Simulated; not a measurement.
# Optical response of TlCl, part 2 of 2

Aim: the dielectric function of TlCl, and the optical constants that follow from it. The cell comes from an older database entry, whose edges can differ from later determinations, mostly by under a per cent.

DFT, PBE, plane-wave PAW, default files, scalar-relativistic, independent-particle optical response without local fields.

So far, electronic dielectric constant ε∞, mean over x, y and z (by symmetry where fewer were run): step 3 (spectrum) 5.87.

The database entry behind the starting cell differs from later determinations by our own check (0.1 to 0.3 % short, probably kX units), so it need not match the best structure at ambient conditions.

## (4) Static response with local fields

A static field by perturbation theory: the induced potential is included, and the Born charges come with it.

This step: DFT, PBE, plane-wave PAW, default files, scalar-relativistic, static field response by perturbation theory with local fields.

Contents of input.yaml:

```yaml
crystal:
  lattice:
    - [3.834, 0.0, 0.0]
    - [0.0, 3.834, 0.0]
    - [0.0, 0.0, 3.834]
  atoms:
    - { symbol: Tl, position: [0.0, 0.0, 0.0] }
    - { symbol: Cl, position: [0.5, 0.5, 0.5] }
kpoints:
  mp_grid: { grid: [6, 6, 6] }
scf:
  occupations: { method: fixed }
hamiltonian:
  xc: pbe
  pseudopotentials: { kind: paw }
dielectric: {}
```

Command:

```sh
dft run input.yaml --threads 4 --pin off --max-ram 8192MiB --backend cpu --events-out ev --progress --plain --runs-dir out
```

Numbers of over 12 decimals in the logs are rounded to 6 here.

The log of the run:

```text
[...]
Crystal: 2 atoms, lattice volume = 56.358 Å³
Basis set: ecut = 420 eV, 1141 PW (Γ), exchange–correlation on 54×54×54 points (8 copies of the dense FFT grid, shifted against one another)
Bands: 14, of which v1, the nominal top of the filled ones, is band 10 counted from 1 (9 counted from 0)
Symmetry: 48 space group operations
k-points: 40 of 216 (irreducible under 8 space group operations, time reversal used)
[...]
SCF iter   1: F=—  HF=-12525.599200 eV  |F-HF|=—  |Δ(HF+E_count)|=         —  Δρ=4.52e-4  dr2=9.23e-5  ethr=1.77e-3  ⟨swp⟩=4.2  Hψ=2537  notcnv=0  defer=65
[...]
SCF iter  10: F=-12525.598256 eV  HF=-12525.598256 eV  |F-HF|=2.73e-11  |Δ(HF+E_count)|=   3.55e-8  Δρ=2.06e-7  dr2=4.32e-11  ethr=1.00e-12  ⟨swp⟩=3.7  Hψ=2761  notcnv=0
SCF 1 converged in 10 iterations: F = -12525.598256 eV  dr2 = 4.32e-11
[...]
DFPT response loops at Γ: preconditioner auto → none (the input reference at scf.mixing.eps_inf says where Resta's filter doesn't serve); β = 0.50; Broyden in place of MSR1
── the response to a field inside a basis, on 6×6×6 k-points: an SCF that follows is theirs, and a resumed run solves both again ──
Bands: 11, of which v1, the nominal top of the filled ones, is band 10 counted from 1 (9 counted from 0)
k-points: 10 of 216
[...]
Eigensolver: Dense (10 Hₖ)
SCF iter   1: F=—  HF=-12525.597579 eV  |F-HF|=—  |Δ(HF+E_count)|=         —  Δρ=7.02e-5  dr2=7.83e-7  ethr=1.00e-1
[...]
SCF iter   3: F=-12525.597579 eV  HF=-12525.597579 eV  |F-HF|=3.39e-8  |Δ(HF+E_count)|=   1.85e-7  Δρ=1.50e-5  dr2=3.25e-8  ethr=6.79e-10
SCF 1 converged in 3 iterations: F = -12525.597579 eV  dr2 = 3.25e-8
[...]
SCF converged after 10 iterations
Free energy (F): -12525.598256 eV
[...]
Internal energy: -12525.598256 eV  (E = F + TS)
E sigma→0 (E₀):  -12525.598256 eV
Fermi energy:    5.217025 eV
[...]
--- Band table (eV; the first three rows and the last of 40) ---
  k-point 0: bands = [... 6 lower, 0.6618, 3.6828, 3.6828, 3.6828, 13.0062, 13.0062, 13.0344, 13.0344]
  k-point 1: bands = [... 6 lower, 0.4206, 3.7847, 3.7847, 3.9116, 10.8558, 12.7132, 12.7132, 13.1716]
  k-point 2: bands = [... 6 lower, -0.0236, 4.0000, 4.0000, 4.5735, 8.5494, 12.0787, 12.0787, 13.6074]
  k-point 39: bands = [... 6 lower, 3.0662, 3.1929, 3.1929, 3.1929, 7.7492, 7.7492, 7.7492, 18.0493]
--- Dielectric response (ions clamped): 3 representative field directions + reference, inside a basis on a mesh of 216 k-points (Σ response iterations 15) ---
  ε∞ (high-frequency dielectric tensor):
        5.316523     0.000000     0.000000
        0.000000     5.316523     0.000000
        0.000000     0.000000     5.316523
  Born effective charges Z* (e; rows j = field, columns β = displacement):
    site 0:
         2.03662    0.00000    0.00000
        -0.00000    2.03662    0.00000
         0.00000   -0.00000    2.03662
    site 1:
        -2.03662   -0.00000    0.00000
         0.00000   -2.03662   -0.00000
         0.00000    0.00000   -2.03662
  Z* charge neutrality: 4.714e-3 e pre-enforcement
  solved inside a basis spanned on kpoints, on 6×6×6 k-points, its susceptibility summed on 10×10×10: ε∞ is read to err by 2.3e-2, Z* by 2.1e-2 e (field_mesh: kpoints solves on kpoints); Z* is corrected for what the basis lacks
```

Wall time 3.9 s (4 threads of Intel Xeon Platinum 8488C (Sapphire Rapids), shared host); peak memory 0.44 GiB.

Numbers from this step:

```
electronic dielectric constant ε∞, mean over x, y and z (by symmetry where fewer were run) : 5.316
```

ε∞ with local fields:

```
5.32 0.00 0.00
0.00 5.32 0.00
0.00 0.00 5.32
```

Diagonal elements. Born, by row:

```csv
atom,Z*xx (e),Z*yy (e),Z*zz (e)
Tl1,2.037,2.037,2.037
Cl2,-2.037,-2.037,-2.037
```

Mean Born charges are Tl +2.04 and Cl -2.04, against formal valences of +1 and -1. That of Tl exceeds its valence by 104 %, the mark of charge moving along hybridised bonds as the atoms shift.

## (5) Summary of results

```
gap on the path                                                                                                                                     : 2.07 eV
least direct gap on the path                                                                                                                        : 2.07 eV
electronic dielectric constant ε∞, mean over x, y and z (by symmetry where fewer were run) (independent particles)                                  : 5.87
absorption onset, first axis (α over 10⁴ cm⁻¹, or the direct gap if that lies higher)                                                               : 2.10 eV
main peak of Im epsilon, first axis                                                                                                                 : 5.09 eV
photocurrent from vertical transitions in a film 500 nm thick on a perfect mirror (two passes), AM1.5G, no front reflection, all carriers collected : 12.1 mA/cm²
electronic dielectric constant ε∞, mean over x, y and z (by symmetry where fewer were run) (static response with local fields)                      : 5.32
```

In words: At this level (PBE, independent particles) TlCl has ε∞ = 5.87 (5.32 with local fields) and n = 2.45 at 1550 nm; absorption sets in near 2.1 eV, and Im ε peaks at 5.1 eV. The gap on the path is direct, 2.07 eV. The absorption coefficient passes 10⁴ cm⁻¹ at 2.10 eV, inside the visible range. Distinct maxima of Im ε, read by a parabola through the highest points, lie at 5.09 eV (14), 7.31 eV (4.1), 10.39 eV (3.2) and 12.75 eV (2.0). The f-sum over the summed bands holds 17.9 of the cell's 20 electrons outside the frozen cores, 2 of which lie in bands more than 12 eV below the Fermi level, whose transitions come at higher energies. Up to 22 eV the strength has a mean oscillator energy of 7.3 eV, well above the main peak, so higher transitions carry much of it. A film 1 µm thick would pass 14 % of daylight and look orange in transmission (x = 0.622, y = 0.365). A larger true gap would move the edge to shorter wavelengths and change the colour. With local fields and the functional's kernel the static response is 5.32 against 5.87 for independent particles (-9 %). In the base spectrum excitons and phonon-assisted transitions are missing, and so are local fields; PBE gaps are as a rule too small, which pulls the onset down and ε∞ up, while the missing spin-orbit coupling works the other way with such heavy atoms. In the base run ε includes the program's bounded estimate of what the bands above those summed add. Spin-orbit coupling is left out although heavy atoms are present.

[Logs are printed without paths, hosts, clocks, repeated set-up lines and the standing remarks that a program may print on its own settings, such as how far it seeks lower states.]

[Hosts, paths, dates, database ids (printed as entryN), source tags and the programs' standing remarks are cut or masked in the printed files.]
